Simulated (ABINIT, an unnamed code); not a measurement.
# Quasiparticle gap of HgO (P3_221) in ABINIT, part 3 of 3

Wanted: ground state, empty states, screening and self-energy for HgO (P3_221).

ABINIT 10.8.3; PBEsol and many-body steps on it, plane waves. Known limits of the many-body steps: not at the basis limit; d shell near the gap, gap tends to lie low; no spin-orbit coupling; coarse k mesh.

So far. Step 3 (Bands along the symmetry lines): The gap is 1.222 eV, +0.002 eV from the run before at this level. Step 4 (Empty states on the mesh, 3×3×2 mesh, 398 bands): On this mesh the gap is 1.315 eV. The earlier step found 1.220 eV, so this mesh misses an edge.

## Step 5: Screening, 3×3×2 mesh, 362 bands, screening to 217.7 eV

The RPA dielectric matrix is built and inverted for each q.

This step: RPA screening on PBEsol, plane waves, norm-conserving pseudopotentials.

Contents of run.abi:

```
acell 3*1.0 Angstrom
rprim 
  3.747305833896 0.000000000026 0.000000000000
  -1.873652916970 3.245262047891 0.000000000000
  0.000000000000 0.000000000000 8.899035000000
ntypat 2
znucl 80 8
natom 6
typat 1 1 1 2 2 2
xred 
  0.765327000000 0.765327000000 -0.000000000000
  0.234673000000 0.000000000000 0.666666666667
  0.000000000000 0.234673000000 0.333333333333
  0.444925000000 0.444925000000 0.500000000000
  0.555075000000 0.000000000000 0.166666666667
  0.000000000000 0.555075000000 0.833333333333
pp_dirpath "pseudos"
pseudos "Hg.upf, O.upf"
ecut 36
ngkpt 3 3 2
nshiftk 1
shiftk 0 0 0
kptopt 1
chksymbreak 0
istwfk *1
occopt 1
irdwfk 1
optdriver 3
nband 362
ecuteps 8
inclvkb 2
awtr 1
symchi 1
indata_prefix "in"
outdata_prefix "out"
tmpdata_prefix "tmp"
```

On the command line:

```console
> OMP_NUM_THREADS=1 mpirun -n 8 abinit run.abi > log
```

Numbers of over 12 decimals in the logs are rounded to 6 here.

Log:

```text
.Version 10.8.3 of ABINIT. v10.8.2 released Aug 2026.

 Symmetries : space group P3_2 2 1 (#154); Bravais hP (primitive hexag.)
[... echo of the input left out ...]
== DATASET  1 ==================================================================
-   mpi_nproc: 8, omp_nthreads: 1 (-1 if OMP is not activated)

--- !DatasetInfo
iteration_state: {dtset: 1, }
dimensions: {natom: 6, nkpt: 6, mband: 362, nsppol: 1, nspinor: 1, nspden: 1, mpw: 7581, }
cutoff_energies: {ecut:  36.0, pawecutdg:  -1.0, }
electrons: {nelect:   7.80000000E+01, charge:   0.00000000E+00, occopt:   1.00000000E+00, tsmear:   1.00000000E-02, }

 SCREENING: Calculation of the susceptibility and dielectric matrices

 Based on a program developped by R.W. Godby, V. Olevano, G. Onida, and L. Reining.
 Incorporated in ABINIT by V. Olevano, G.-M. Rignanese, and M. Torrent.
.Using double precision arithmetic ; gwpc =  8

[... cell and pseudopotentials left out ...]
--------------------------------------------------------------------------------

 ==== K-mesh for the wavefunctions ====
 Number of points in the irreducible wedge :     6
[... list of points left out ...]
 Together with  6 symmetry operations and time-reversal symmetry
 yields    18 points in the full Brillouin Zone.

 ==== Q-mesh for the screening function ====
 Number of points in the irreducible wedge :     6
[... list of points left out ...]
 Together with  6 symmetry operations and time-reversal symmetry
 yields    18 points in the full Brillouin Zone.

 setmesh: FFT mesh size selected  =    25x   25x   72
          total number of points  =        45000

 vcoul_init : cutoff-mode = AUXILIARY_FUNCTION
 q-points for optical limit:   1
     1)      0.000010    0.000020    0.000030

- screening: taking advantage of time-reversal symmetry
- Maximum band index for partially occupied states nbvw = 39
- Remaining bands to be divided among processors   nbcw = 323
- Number of bands treated by each node ~40

 Number of electrons calculated from density =   78.0000; Expected =   78.0000
 average of density, n =  0.106804
 r_s =    1.3075
 omega_plasma =   31.5245 [eV]

 calculating chi0 at frequencies [eV] :
  1    0.000000E+00    0.000000E+00
  2    0.000000E+00    3.152453E+01

--------------------------------------------------------------------------------
  q-point number  1        q = ( 0.000000, 0.000000, 0.000000) [r.l.u.]
--------------------------------------------------------------------------------
[... chi0 elements left out ...]
 For q-point:  0.000010 0.000020 0.000030
  dielectric constant =   5.1842
  dielectric constant without local fields =   6.3128

  Average fulfillment of the sum rule on Im[epsilon] for q-point    1 :     85.52  [%]
[... wings left out ...]
  q-point number  2        q = ( 0.333333, 0.000000, 0.000000) [r.l.u.]
--------------------------------------------------------------------------------
[... chi0 elements left out ...]
  Average fulfillment of the sum rule on Im[epsilon] for q-point    2 :     86.27  [%]

 [... 4 further q-points ...]
```

Numbers from this step:

```
ε∞ with local fields, on this mesh, along the program's q direction : 5.184
the same without local fields                                       : 6.313
plasma frequency                                                    : 31.52 eV
plane waves in the screening matrix                                 : 795
```

Local fields lower ε∞ by 18 %. On a Γ-centred mesh this coarse the value itself is usually too large, while a short band sum pulls it down.

## Step 6: Self-energy, 3×3×2 mesh, 362 bands, screening to 217.7 eV

The self-energy is evaluated for the states that the input lists, and the levels follow from it, in one-shot runs by the linearised quasiparticle equation.

This step: G0W0 on PBEsol, plane waves, norm-conserving pseudopotentials.

run.abi, as its differences from that of step 5:

```diff
@@ -27,8 +27,17 @@
 irdwfk 1
-optdriver 3
+optdriver 4
 nband 362
+gwcalctyp 0
+ecutsigx 36
+symsigma 1
+nkptgw 2
+kptgw 
+  0.0000000000 0.0000000000 0.5000000000
+  0.0000000000 0.0000000000 0.0000000000
+bdgw 
+  38 41
+  38 42
 ecuteps 8
-inclvkb 2
-awtr 1
-symchi 1
+irdscr 1
+ppmodel 1
 indata_prefix "in"
```

Log:

```text
.Version 10.8.3 of ABINIT. v10.8.2 released Aug 2026.

 Symmetries : space group P3_2 2 1 (#154); Bravais hP (primitive hexag.)
[... echo of the input left out ...]
== DATASET  1 ==================================================================
-   mpi_nproc: 8, omp_nthreads: 1 (-1 if OMP is not activated)

--- !DatasetInfo
iteration_state: {dtset: 1, }
dimensions: {natom: 6, nkpt: 6, mband: 362, nsppol: 1, nspinor: 1, nspden: 1, mpw: 7581, }
cutoff_energies: {ecut:  36.0, pawecutdg:  -1.0, }
electrons: {nelect:   7.80000000E+01, charge:   0.00000000E+00, occopt:   1.00000000E+00, tsmear:   1.00000000E-02, }

 SIGMA: Calculation of the GW corrections

 Based on a program developped by R.W. Godby, V. Olevano, G. Onida, and L. Reining.
 Incorporated in ABINIT by V. Olevano, G.-M. Rignanese, and M. Torrent.
.Using double precision arithmetic ; gwpc =  8

[... cell and pseudopotentials left out ...]
--------------------------------------------------------------------------------

 ==== K-mesh for the wavefunctions ====
 Number of points in the irreducible wedge :     6
[... list of points left out ...]
 Together with  6 symmetry operations and time-reversal symmetry
 yields    18 points in the full Brillouin Zone.

 ==== Q-mesh for screening function ====
 Number of points in the irreducible wedge :     6
[... list of points left out ...]
 Together with  6 symmetry operations and time-reversal symmetry
 yields    18 points in the full Brillouin Zone.

 vcoul_init : cutoff-mode = AUXILIARY_FUNCTION
 q-points for optical limit:   1
     1)      0.000010    0.000020    0.000030
 setmesh: FFT mesh size selected  =    36x   36x   96
          total number of points  =       124416

 Number of electrons calculated from density =   78.0000; Expected =   78.0000
 average of density, n =  0.106804
 r_s =    1.3075
 omega_plasma =   31.5245 [eV]

 === KS Band Gaps ===
  >>>> For spin  1
   Minimum direct gap =   1.3208 [eV], located at k-point      :   0.0000  0.0000  0.0000
   Fundamental gap    =   1.3155 [eV], Top of valence bands at :   0.0000  0.0000  0.5000
                                       Bottom of conduction at :   0.0000  0.0000  0.0000
 SIGMA fundamental parameters:
 PLASMON POLE MODEL  1
 number of plane-waves for SigmaX                 7581
 number of plane-waves for SigmaC and W            795
 number of plane-waves for wavefunctions          7581
 number of bands                                   362
 number of independent spin polarizations            1
 number of spinorial components                      1
 number of k-points in IBZ                           6
 number of q-points in IBZ                           6
 number of symmetry operations                       6
 number of k-points in BZ                           18
 number of q-points in BZ                           18
 number of frequencies for dSigma/dE                 9
 frequency step for dSigma/dE [eV]                0.25
 number of omega for Sigma on real axis              0
 max omega for Sigma on real axis  [eV]           0.00
 zcut for avoiding poles [eV]                     0.10

 EPSILON^-1 parameters (SCR file):
 dimension of the eps^-1 matrix on file            795
 dimension of the eps^-1 matrix used               795
 number of plane-waves for wavefunctions          7581
 number of bands                                   362
 number of q-points in IBZ                           6
 number of frequencies                               2
 number of real frequencies                          1
 number of imag frequencies                          1

 matrix elements of self-energy operator (all in [eV])

 Perturbative Calculation

--- !SelfEnergy_ee
iteration_state: {dtset: 1, }
kpoint     : [   0.000,    0.000,    0.500, ]
spin       : 1
KS_gap     :    1.973
QP_gap     :    3.110
Delta_QP_KS:    1.138
data: !SigmaeeData |
     Band     E0 <VxcDFT>   SigX SigC(E0)      Z dSigC/dE  Sig(E)    E-E0       E
       38   4.492 -20.062 -24.867   4.596   0.767  -0.304 -20.222  -0.160   4.332
       39   4.492 -20.062 -24.867   4.596   0.767  -0.304 -20.222  -0.160   4.332
       40   6.464 -19.221 -16.081  -1.917   0.800  -0.251 -18.244   0.978   7.442
       41   6.464 -19.221 -16.081  -1.917   0.800  -0.251 -18.244   0.978   7.442

--- !SelfEnergy_ee
iteration_state: {dtset: 1, }
kpoint     : [   0.000,    0.000,    0.000, ]
spin       : 1
KS_gap     :    1.321
QP_gap     :    2.365
Delta_QP_KS:    1.044
data: !SigmaeeData |
     Band     E0 <VxcDFT>   SigX SigC(E0)      Z dSigC/dE  Sig(E)    E-E0       E
       38   4.486 -20.395 -25.203   4.619   0.766  -0.305 -20.540  -0.145   4.341
       39   4.486 -20.395 -25.203   4.619   0.766  -0.305 -20.540  -0.145   4.341
       40   5.807 -20.268 -18.069  -1.067   0.794  -0.259 -19.369   0.899   6.706
       41   7.910 -16.671 -12.563  -2.936   0.809  -0.236 -15.723   0.948   8.858
       42   7.910 -16.671 -12.563  -2.936   0.809  -0.236 -15.723   0.948   8.858

== END DATASET(S) ==============================================================
================================================================================

 -outvars: echo values of variables after computation  --------
           etotal      0.0000000000E+00
            nband         362
             nkpt           6
          spgroup         154
 [... the other variables as echoed above ...]

 Calculation completed.
```

Numbers from this step:

- G0W0 gap on the points computed: 2.365 eV
- starting gap on the mesh: 1.315 eV
- k of the valence top: 0, 0, 0
- k of the conduction bottom: 0, 0, 0
- Z at the valence top: 0.766
- Z at the conduction bottom: 0.794
- least direct G0W0 gap on the computed points: 2.365 eV

The gap on the mesh goes from 1.32 eV to 2.37 eV, a correction of +1.05 eV. The start differs from the 1.22 eV found before because the two sample other k points.

Limits: finite bands, cutoff and mesh; d shell near the gap, gap tends to lie low; no spin-orbit coupling; coarse k mesh. v1 is the top filled band, c1 the lowest empty one. Levels before and after the correction, in eV, zero at the valence-band top of each column:

```
           conduction bottom  valence top
Kohn-Sham               1.32         0.00
     G0W0               2.37         0.00
```

```
             level  energy (eV)
Kohn-Sham  Γ v2-v1       -0.005
Kohn-Sham     Γ c1        1.315
Kohn-Sham  Γ c2-c3        3.418
     G0W0  Γ v2-v1        0.000
     G0W0     Γ c1        2.365
     G0W0  Γ c2-c3        4.517
```

## Step 8: What came out

| Property | Result |
| --- | --- |
| PBEsol gap | 1.22 eV, indirect |
| G0W0 gap on the mesh | 2.37 eV |
| G0W0 gap over the zone (rigid shift) | 2.27 eV |
| GW settings | 3×3×2 mesh, 362 bands, screening to 217.7 eV, Godby-Needs plasmon pole |
| known limits | not at the basis limit; d shell near the gap, gap tends to lie low; no spin-orbit coupling; coarse k mesh |

What this shows: G0W0 moves the gap on the mesh from 1.32 eV to 2.37 eV (+1.05 eV), with Z of 0.77 and 0.79 at the edges. The mesh misses the band edges by 0.10 eV in all; a rigid shift gives 2.27 eV for the zone. Local fields lower the RPA ε∞ on this mesh from 6.31 to 5.18; a Γ-centred mesh this coarse tends to raise both, most where the direct gap is narrow, while a short band sum lowers them. Only 2 of the mesh's irreducible points were corrected, so a valley elsewhere could overtake. Bands and cutoff are finite, so the gap is not at the basis limit. The miss can reach some tenths of an eV and take either sign; the mesh is an error of its own. In the G0W0 run levels were corrected at 2 k points alone, so a gap called «on the mesh» is the least over those, and an edge elsewhere would be missed. A denser mesh or path gives a starting gap of 1.22 eV: the GW mesh misses a band edge, so its gaps are not the fundamental one. The 3×3×2 mesh is coarse for this cell, which bears on the long-range parts of exchange and screening. A d shell, filled or nearly so, lies near the gap. One-shot GW converges very slowly in bands there, not always from below, and on a semilocal start the gap tends to come out low; starts rich in exact exchange can overshoot instead. The many-body steps are scalar-relativistic: spin-orbit coupling is not in them.

[Paths, hosts, dates, memory and timing lines, banners, echoed tables and standing remarks are left out of the program output.]

[Logs are printed without paths, hosts, clocks, repeated set-up lines and the standing remarks that a program may print on its own settings, such as how far it seeks lower states.]

[Runs of the session that timed out or met a known fault of the program may be left out.]

[Hosts, paths, dates, database ids (printed as entryN), source tags and the programs' standing remarks are cut or masked in the printed files.]

[G0W0 gaps are taken among the corrected bands and points alone; a level outside them can change the order at an edge.]

[Where the unnamed code stands beside ABINIT at settings called matched, ABINIT's density can come from a denser mesh and the files from another edition; pairs whose starting gaps differed by over 0.03 eV were left out, so agreement reads better than it is.]
